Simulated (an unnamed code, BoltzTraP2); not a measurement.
## C (Diamond): band edges, effective masses and transport

Aim: where do the bands of C (Diamond) have their extrema, how heavy are electrons and holes, and what Seebeck coefficient follows?

Method: DFT PBE, scalar-relativistic, plane waves, PAW, in the unnamed code.

## Step 1: Starting point

The structure is cubic, space group Fd-3m (No. 227). Conventional cell: a = 3.567 Å, b = 3.567 Å, c = 3.567 Å, α = 90.00°, β = 90.00°, γ = 90.00°. Nearest to C lie 4 C at 1.54 Å.

## Step 2: A first look on a coarse mesh

A coarse mesh with broad smearing shows cheaply whether there is a gap and how far the cell is from rest. The later settings follow from it.

input.yaml reads:

```yaml
crystal:
  lattice:
    - [0.0, 1.78337, 1.78337]
    - [1.78337, 0.0, 1.78337]
    - [1.78337, 1.78337, 0.0]
  atoms:
    - { symbol: C, position: [0.5, 0.5, 0.5] }
    - { symbol: C, position: [0.75, 0.75, 0.75] }
kpoints:
  mp_grid: { grid: [8, 8, 8] }
hamiltonian:
  xc: pbe
scf:
  occupations: { method: gaussian, width: 0.05 }
output:
  forces: true
  stress: true
  eigenvalues: true
```

Launch:

```
$ dft run input.yaml --threads 4 --pin off --max-ram 9216MiB --backend cpu --events-out ev --progress --plain --runs-dir out
```

Numbers of over 12 decimals in the logs are rounded to 6 here.

The program printed:

```text
Engine: dft, aarch64-unknown-linux-gnu
Pseudopotentials: kind: paw
Pseudopotential: C, paw, valence charge 4, recommended cutoff 420 eV (normal), C.paw
Functional definition: PBE
  parameter kappa = 0.804
  parameter beta = 0.066725
  exchange = pbe_x(kappa = kappa, mu = beta*pi^2/3)
  correlation = pbe_c(beta = beta)
Crystal: 2 atoms, lattice volume = 11.344 Å³
Basis set: ecut = 420 eV, 229 PW (Γ), exchange–correlation on 36×36×36 points (8 copies of the dense FFT grid, shifted against one another)
Bands: 8, of which v1, the nominal top of the filled ones, is band 4 counted from 1 (3 counted from 0)
Symmetry: 48 space group operations
Space group: Fd-3m (ITA 227), of the structure as read, at distance tolerance 2.2e-5 Å
k-points: 29 of 512
Non-local potential: C, projectors of the file, l = 0: 2, l = 1: 2, l = 2: 1
PAW form: soft (Blöchl's): semilocal exchange-correlation on the pseudo side does not see the compensation charge
PAW one-centre angular grid: C, 110 points (default); XC on 64 Gauss nodes
Initial density: superposition of atomic densities (neutral atoms: chi_scale 0, normalization atom), corrected by the library's trained network
Initial wavefunctions: pseudopotential atomic-orbital guess
Functional: x = pbe(κ = 0.804, μ = 0.219515), c = pbe(β = 0.066725)
SCF iter   1: F=—  HF=-501.614437 eV  |F-HF|=—  |Δ(HF+E_count)|=         —  Δρ=1.77e-3  dr2=9.54e-5  ethr=1.77e-3  ⟨swp⟩=4.6  Hψ=1497  notcnv=0
preconditioner: auto → none  [insulator: Δε(μ)=4.149 eV  Ē_g=19.633 eV  σ=0.050 eV  W_gap=1.00  n_scr=0 (ndim 8)  ℏωp=31.2 eV  f_vac=0.000  D(μ)=0.00/eV (n_scr^D=0)  ε∞_Penn≈3.5]
SCF iter   2: F=—  HF=-501.614569 eV  |F-HF|=—  |Δ(HF+E_count)|=   1.32e-4  Δρ=9.07e-4  dr2=2.60e-5  ethr=1.19e-6  ⟨swp⟩=2.1  Hψ=568  notcnv=0
SCF iter   3: F=—  HF=-501.614620 eV  |F-HF|=—  |Δ(HF+E_count)|=   5.14e-5  Δρ=1.37e-4  dr2=1.36e-6  ethr=3.25e-7  ⟨swp⟩=2.2  Hψ=344  notcnv=0
SCF iter   4: F=—  HF=-501.614620 eV  |F-HF|=—  |Δ(HF+E_count)|=   4.58e-7  Δρ=6.25e-5  dr2=2.43e-7  ethr=1.71e-8  ⟨swp⟩=1.2  Hψ=244  notcnv=0
iter 5 did not close the SCF: its close was put off for the readings that it lacked (scf_convergence_deferred on its scf_iter line)
SCF iter   5: F=-501.614620 eV  HF=-501.614620 eV  |F-HF|=5.07e-11  |Δ(HF+E_count)|=   2.13e-8  Δρ=4.42e-6  dr2=9.26e-10  ethr=3.03e-9  ⟨swp⟩=2.3  Hψ=344  notcnv=0
SCF iter   6: F=-501.614620 eV  HF=-501.614620 eV  |F-HF|=8.24e-12  |Δ(HF+E_count)|=  9.42e-11  Δρ=4.90e-7  dr2=7.96e-12  ethr=1.16e-11  ⟨swp⟩=1.2  Hψ=705  notcnv=0
SCF 1 converged in 6 iterations: F = -501.614620 eV  dr2 = 7.96e-12
  greatest PAW one-centre occupation: 0.644 electrons in one spin orbital (limit 2), on the C atom at site 1 (counted from 0), in its partial waves of l = 0
SCF converged after 6 iterations
Free energy (F): -501.614620 eV
Harris-Foulkes:  -501.614620 eV  (|F-HF|=8.24e-12)
Internal energy: -501.614620 eV  (E = F + TS)
E sigma→0 (E₀):  -501.614620 eV
Fermi energy:    15.386637 eV
--- Per-component energies (eV) ---
  E_band       = 34.709820
  E_kinetic    = 184.543377
  E_local      = -122.406230  (includes V_loc(G=0)·N_el)
  E_nonlocal   = 53.314156
  E_hartree    = 26.771084
  E_xc         = -97.431307
  E_vxc        = -120.956983  (∫ρ·V_xc dr)
  E_paw        = -198.444353  (= ΣΔE_a)
  E_vpaw       = -13.326673  (= ΣTr[D̂ρ^β])
  E_aug_tail   = 0.000018  (compensation charges beyond the density's cutoff)
  E_ewald      = -347.961363
  E_smearing   = -0.000000  (= −TS)
  E_closure    = 0.000000  (closes the sum)
  Σ components = -501.614620   (vs F -501.614620, Δ=0.00e0)
--- Forces (eV/Å), atoms counted from 1 ---
  atom   1  C      0.00000000     0.00000000     0.00000000
  atom   2  C      0.00000000     0.00000000     0.00000000
  max |Σ_I F_I| component: 7.40e-17 eV/Å
--- Stress (GPa, compression-positive) ---
        1.788582       0.000000       0.000000
        0.000000       1.788582       0.000000
        0.000000       0.000000       1.788582
  P = ⅓ Tr σ = 1.7886 GPa (17.886 kbar)
--- Band table (eV; the first three rows and the last of 29) ---
  k-point 0: bands = ["-8.1623", "13.3168", "13.3168", "13.3168", "18.9107", "18.9107", "18.9107", "26.5949"]
  k-point 1: bands = ["-7.7304", "10.9000", "12.6635", "12.6635", "19.7686", "19.7686", "20.1938", "26.9667"]
  k-point 2: bands = ["-6.4476", "6.7233", "11.5668", "11.5668", "21.1105", "21.1105", "21.4552", "27.9172"]
  k-point 28: bands = ["1.3398", "1.3398", "4.9894", "4.9894", "23.9398", "23.9398", "25.6204", "25.6204"]
```

It took 0.79 s on 4 threads of Arm Neoverse V1, shared host; peak memory 0.23 GiB; 0.96 s of CPU time.

Reading the cycles: dr2 is the Hartree energy of the density residual (eV), the measure of convergence; HF is the Harris–Foulkes estimate of the energy, which meets the free energy F at convergence.

A gap read on the k-mesh alone can miss the band edges.

This step gave:

| Quantity | Value |
| --- | --- |
| free energy | -501.6146 eV |
| pressure | 1.789 GPa |
| energy per atom | -250.8073 eV |
| volume per atom | 5.672 Å³ |
| VBM k | 0, 0, 0 |
| CBM k | 0, 0.375, 0.375 |
| gap on the ground-state mesh | 4.140 eV |
| direct gap on the ground-state mesh | 5.594 eV |

The cell starts compressed (1.8 GPa), and the mesh shows a gap of 4.14 eV.

## Step 3: The cell as tabulated

The cell keeps its given size, so that the results do not carry the functional's error in volume. Symmetry or small forces leave the ions in place.

input.yaml, the sections that differ from step 2:

```yaml
kpoints:
  mp_grid: { grid: [12, 12, 12] }
scf:
  occupations: { method: gaussian, width: 0.02 }
output:
  forces: true
  stress: true
  eigenvalues: true
  populations: true
# crystal, hamiltonian: as in step 2
```

The program printed:

```text
[...]
Crystal: 2 atoms, lattice volume = 11.344 Å³
Basis set: ecut = 420 eV, 229 PW (Γ), exchange–correlation on 36×36×36 points (8 copies of the dense FFT grid, shifted against one another)
Bands: 8, of which v1, the nominal top of the filled ones, is band 4 counted from 1 (3 counted from 0)
Symmetry: 48 space group operations
[...]
k-points: 72 of 1728
[...]
SCF iter   1: F=—  HF=-501.615430 eV  |F-HF|=—  |Δ(HF+E_count)|=         —  Δρ=1.75e-3  dr2=9.13e-5  ethr=1.77e-3  ⟨swp⟩=5.2  Hψ=3782  notcnv=0
[...]
SCF iter   6: F=-501.615583 eV  HF=-501.615583 eV  |F-HF|=7.33e-12  |Δ(HF+E_count)|=  1.45e-10  Δρ=5.30e-7  dr2=9.65e-12  ethr=1.18e-11  ⟨swp⟩=1.3  Hψ=1739  notcnv=0
SCF 1 converged in 6 iterations: F = -501.615583 eV  dr2 = 9.65e-12
[...]
SCF converged after 6 iterations
Free energy (F): -501.615583 eV
[...]
Internal energy: -501.615583 eV  (E = F + TS)
E sigma→0 (E₀):  -501.615583 eV
Fermi energy:    15.396530 eV
[...]
--- Stress (GPa, compression-positive) ---
        1.781818      -0.000000      -0.000000
       -0.000000       1.781818      -0.000000
        0.000000       0.000000       1.781818
  P = ⅓ Tr σ = 1.7818 GPa (17.818 kbar)
--- Band table (eV; the first three rows and the last of 72) ---
[...]
--- Löwdin populations: 2 sites ---
  site symbol       q [e]
     0      C      3.9861
     1      C      3.9861
  spilling = 0.003486 (of n_electrons = 8.000000)
```

It took 0.46 s on 4 threads; peak memory 0.25 GiB.

Numbers from this step:

```yaml
free_energy: -501.6156 eV
pressure: 1.782 GPa
energy_per_atom: -250.8078 eV
cbm_k: 0, 0.3333, 0.3333
gap_on_the_ground_state_mesh: 4.160 eV
```

Between step 2 and this run (k-mesh 12×12×12 and smearing width 0.02 eV) the value for the gap on the ground-state mesh moves from 4.14 eV to 4.16 eV.

## Step 4: Band mesh and path

A mesh of 24×24×24 points at fixed density shows where the extrema lie and feeds the interpolation.

input.yaml, the sections that differ from step 3:

```yaml
kpoints:
  mp_grid: { grid: [12, 12, 12] }
  band_path:
    path:
      - [[0.0, 0.0, 0.0], [0.5, 0.0, 0.5], [0.625, 0.25, 0.625]]
      - [[0.375, 0.375, 0.75], [0.0, 0.0, 0.0], [0.5, 0.5, 0.5], [0.5, 0.25, 0.75], [0.5, 0.0, 0.5]]
    npoints: 8
scf:
  occupations: { method: gaussian, width: 0.01 }
  n_extra_bands: 8
output:
  eigenvalues: true
  boltztrap: { nscf_kmesh: [24, 24, 24] }
checkpoint:
  read: start.run
  write: ck
  compress: false
  write_wavefunctions: false
  write_every: 100000
# crystal, hamiltonian: as in step 3
```

The program printed:

```text
Warning: checkpoint.read: basis.xc_grid differs: saved 2, current 1 (points along each axis for each point of the dense box; where the key is left out runs that use forces, runs that use the stress, dielectric runs by a finite field, finite-displacement phonons, runs of phonons.displacement_patterns under a GGA or a meta-GGA, phonons by method: dfpt, dielectric runs by the response, runs on support functions, runs on [...]
[...]
Crystal: 2 atoms, lattice volume = 11.344 Å³
Basis set: ecut = 420 eV, 229 PW (Γ)
Bands: 12, of which v1, the nominal top of the filled ones, is band 4 counted from 1 (3 counted from 0)
Symmetry: 48 space group operations
[...]
k-points: 72 of 1728
[...]
iter 1 solved again at ethr=7.71e-8 eV; its pass at ethr=3.10e-3 eV (dr2=6.17e-6 eV) is discarded
SCF iter   1: F=—  HF=-501.615582 eV  |F-HF|=—  |Δ(HF+E_count)|=         —  Δρ=7.41e-7  dr2=1.44e-11  ethr=7.71e-8  ⟨swp⟩=3.0  Hψ=7027  notcnv=0
eigensolver tolerance schedule: the retry pair's looser diagonalisation over-reported the residual by 427394.52 of it (diagonalisation noise at an unbounded share of the residual, at the tolerance the schedule requests for it); recorded, not acted on — ethr = c·dr2/N_el stays at c = 1.0e-1
[...]
SCF iter   6: F=-501.615582 eV  HF=-501.615582 eV  |F-HF|=1.14e-13  |Δ(HF+E_count)|=  5.68e-14  Δρ=4.90e-10  dr2=5.25e-18  ethr=1.00e-12  ⟨swp⟩=1.0  Hψ=2016  notcnv=0
SCF 1 converged in 6 iterations: F = -501.615582 eV  dr2 = 5.25e-18
[...]
NSCF: frozen V_eff on 50 k-points
[...]
SCF converged after 6 iterations
Free energy (F): -501.615582 eV
[...]
Internal energy: -501.615582 eV  (E = F + TS)
E sigma→0 (E₀):  -501.615582 eV
Fermi energy:    15.396557 eV
[...]
--- Band table (eV; the first three rows and the last of 72) ---
  k-point 0: bands = [-8.1626, 13.3165, 13.3165, 13.3165, 18.9104, 18.9104, 18.9104, 26.5945, ... 4 higher]
  k-point 1: bands = [-7.9703, 12.0887, 12.9927, 12.9927, 19.3331, 19.3331, 19.6249, 26.7612, ... 4 higher]
  k-point 2: bands = [-7.3960, 9.5581, 12.2903, 12.2903, 20.2512, 20.2512, 20.7088, 27.2417, ... 4 higher]
  k-point 71: bands = [1.3396, 1.3396, 4.9892, 4.9892, 23.9396, 23.9396, 25.6201, 25.6201, ... 4 higher]
```

Elapsed: 1 s, on 4 threads; peak memory 0.25 GiB; 3 s of CPU time.

Electronic bands along the path, in eV, zero at the Fermi level of the run; v1 is the highest filled band, c1 the lowest empty one:

```
    point      v3      v2      v1    c1    c2     c3
        Γ   -2.08   -2.08   -2.08  3.51  3.51   3.51
  halfway   -6.60   -6.21   -6.21  2.37  8.16   9.50
        X  -14.85   -8.39   -8.39  2.69  2.69  14.72
  halfway  -14.59   -9.65   -8.15  2.92  4.59  14.03
        U  -13.82  -11.40   -7.45  3.60  8.66  12.28
jump to K  -13.82  -11.40   -7.45  3.60  8.66  12.28
  halfway   -8.59   -7.65   -3.83  6.07  6.56   7.97
        Γ   -2.08   -2.08   -2.08  3.51  3.51   3.51
  halfway   -8.67   -3.83   -3.83  5.71  5.71   6.06
        L  -15.46   -4.89   -4.89  6.39  6.39   6.75
  halfway  -14.45   -8.40   -6.77  6.22  7.37  10.96
        W  -14.06  -10.41  -10.41  8.54  8.54  10.22
  halfway  -14.51   -9.40   -9.40  4.80  4.80  13.47
        X  -14.85   -8.39   -8.39  2.69  2.69  14.72
```

The electronic bands as a text plot (rows in eV, shown from -10.1 to 3.5 only):

```
    3.2 |++++      ++ + ++            ++                       +
    2.7 |    +       +++                                        +
    2.1 |     +++++++
    1.5 |
    1.0 |
    0.4 |
   -0.2 |
   -0.7 |
   -1.3 |
   -1.9 |*                            **
   -2.4 | *                        ***  *
   -3.0 |                        **  *  ***
   -3.6 |  **                   *          **
   -4.1 |                          **        **
   -4.7 |    *                **   **    **    ***
   -5.3 |    *                                    ***
   -5.8 |                   **   **                 **
   -6.4 |     **           *               *
   -7.0 |       **               **                  **
   -7.5 |                **     *                      *
   -8.1 |         *** ***
   -8.7 |       **   **         *           *         * *      **
   -9.2 |                     **                             **
   -9.8 |              *                               * *
         Γ           X  U|K            Γ         L        W     X
```

The path shows an indirect gap of 4.14 eV (valence top at Γ, conduction bottom between Γ and X). The least direct gap is 5.59 eV.

## Step 5: Search between mesh points

An extremum need not lie on a mesh point. Small steps around each candidate give slope and curvature, and a Newton step moves towards the true extremum.

input.yaml, the sections that differ from step 4:

```yaml
kpoints:
  mp_grid: { grid: [12, 12, 12] }
output:
  eigenvalues: true
  eigenstates:
    kpoints:
      - [0.0, 0.375, 0.375]
      - [0.0, 0.393042196, 0.393042196]
      - [0.018042196, 0.375, 0.393042196]
      - [0.018042196, 0.393042196, 0.375]
      - [0.012757759, 0.387757759, 0.400515518]
      - [-0.012757759, 0.387757759, 0.375]
      - [0.012757759, 0.400515518, 0.387757759]
      - [-0.012757759, 0.375, 0.387757759]
      - [0.025515518, 0.387757759, 0.387757759]
      - [0.0, 0.362242241, 0.387757759]
      - [0.0, 0.356957804, 0.356957804]
      - [-0.018042196, 0.375, 0.356957804]
      - [-0.018042196, 0.356957804, 0.375]
      - [-0.012757759, 0.362242241, 0.349484482]
      - [0.012757759, 0.362242241, 0.375]
      - [-0.012757759, 0.349484482, 0.362242241]
      - [0.012757759, 0.375, 0.362242241]
      - [-0.025515518, 0.362242241, 0.362242241]
      - [0.0, 0.387757759, 0.362242241]
# crystal, hamiltonian, scf, checkpoint: as in step 4
```

The program printed:

```text
[...]
Crystal: 2 atoms, lattice volume = 11.344 Å³
Basis set: ecut = 420 eV, 229 PW (Γ)
Bands: 12, of which v1, the nominal top of the filled ones, is band 4 counted from 1 (3 counted from 0)
Symmetry: 48 space group operations
[...]
k-points: 72 of 1728
[...]
SCF iter   6: F=-501.615582 eV  HF=-501.615582 eV  |F-HF|=1.14e-13  |Δ(HF+E_count)|=  5.68e-14  Δρ=4.90e-10  dr2=5.25e-18  ethr=1.00e-12  ⟨swp⟩=1.0  Hψ=2016  notcnv=0
SCF 1 converged in 6 iterations: F = -501.615582 eV  dr2 = 5.25e-18
[...]
SCF converged after 6 iterations
Free energy (F): -501.615582 eV
[...]
Internal energy: -501.615582 eV  (E = F + TS)
E sigma→0 (E₀):  -501.615582 eV
Fermi energy:    15.396557 eV
[...]
--- Band table (eV; the first three rows and the last of 72) ---
  k-point 0: bands = [-8.1626, 13.3165, 13.3165, 13.3165, 18.9104, 18.9104, 18.9104, 26.5945, ... 4 higher]
  k-point 1: bands = [-7.9703, 12.0887, 12.9927, 12.9927, 19.3331, 19.3331, 19.6249, 26.7612, ... 4 higher]
  k-point 2: bands = [-7.3960, 9.5581, 12.2903, 12.2903, 20.2512, 20.2512, 20.7088, 27.2417, ... 4 higher]
  k-point 71: bands = [1.3396, 1.3396, 4.9892, 4.9892, 23.9396, 23.9396, 25.6201, 25.6201, ... 4 higher]
```

It took 0.43 s on 4 threads; peak memory 0.24 GiB; 1.1 s of CPU time.

## Step 6: Locating the extrema

input.yaml, the sections that differ from step 5:

```yaml
output:
  eigenvalues: true
  eigenstates:
    kpoints:
      - [0.0, 0.36334561, 0.36334561]
      - [0.0, 0.369359675, 0.369359675]
      - [0.006014065, 0.36334561, 0.369359675]
      - [0.006014065, 0.369359675, 0.36334561]
      - [0.004252586, 0.367598196, 0.371850783]
      - [-0.004252586, 0.367598196, 0.36334561]
      - [0.004252586, 0.371850783, 0.367598196]
      - [-0.004252586, 0.36334561, 0.367598196]
      - [0.008505173, 0.367598196, 0.367598196]
      - [0.0, 0.359093024, 0.367598196]
      - [0.0, 0.357331545, 0.357331545]
      - [-0.006014065, 0.36334561, 0.357331545]
      - [-0.006014065, 0.357331545, 0.36334561]
      - [-0.004252586, 0.359093024, 0.354840437]
      - [0.004252586, 0.359093024, 0.36334561]
      - [-0.004252586, 0.354840437, 0.359093024]
      - [0.004252586, 0.36334561, 0.359093024]
      - [-0.008505173, 0.359093024, 0.359093024]
      - [0.0, 0.367598196, 0.359093024]
# crystal, kpoints, hamiltonian, scf, checkpoint: as in step 5
```

The program printed:

```text
[...]
Crystal: 2 atoms, lattice volume = 11.344 Å³
Basis set: ecut = 420 eV, 229 PW (Γ)
Bands: 12, of which v1, the nominal top of the filled ones, is band 4 counted from 1 (3 counted from 0)
Symmetry: 48 space group operations
[...]
k-points: 72 of 1728
[...]
Fermi energy:    15.396557 eV
[...]
--- Band table (eV; the first three rows and the last of 72) ---
  k-point 0: bands = [-8.1626, 13.3165, 13.3165, 13.3165, 18.9104, 18.9104, 18.9104, 26.5945, ... 4 higher]
  k-point 1: bands = [-7.9703, 12.0887, 12.9927, 12.9927, 19.3331, 19.3331, 19.6249, 26.7612, ... 4 higher]
  k-point 2: bands = [-7.3960, 9.5581, 12.2903, 12.2903, 20.2512, 20.2512, 20.7088, 27.2417, ... 4 higher]
  k-point 71: bands = [1.3396, 1.3396, 4.9892, 4.9892, 23.9396, 23.9396, 25.6201, 25.6201, ... 4 higher]
[key lines of the parts left out:]
SCF converged after 6 iterations
Free energy (F): -501.615582 eV
```

Run time: 0.43 s. Hardware: 4 threads; peak memory 0.23 GiB; 1.1 s of CPU time.

(Part 1 of 3 ends here.)

[Launcher and loader lines and one remark on files are left out of these logs.]

[Logs are printed without paths, hosts, clocks, repeated set-up lines and the standing remarks that a program may print on its own settings, such as how far it seeks lower states.]

[Hosts, paths, dates, database ids (printed as entryN), source tags and the programs' standing remarks are cut or masked in the printed files.]
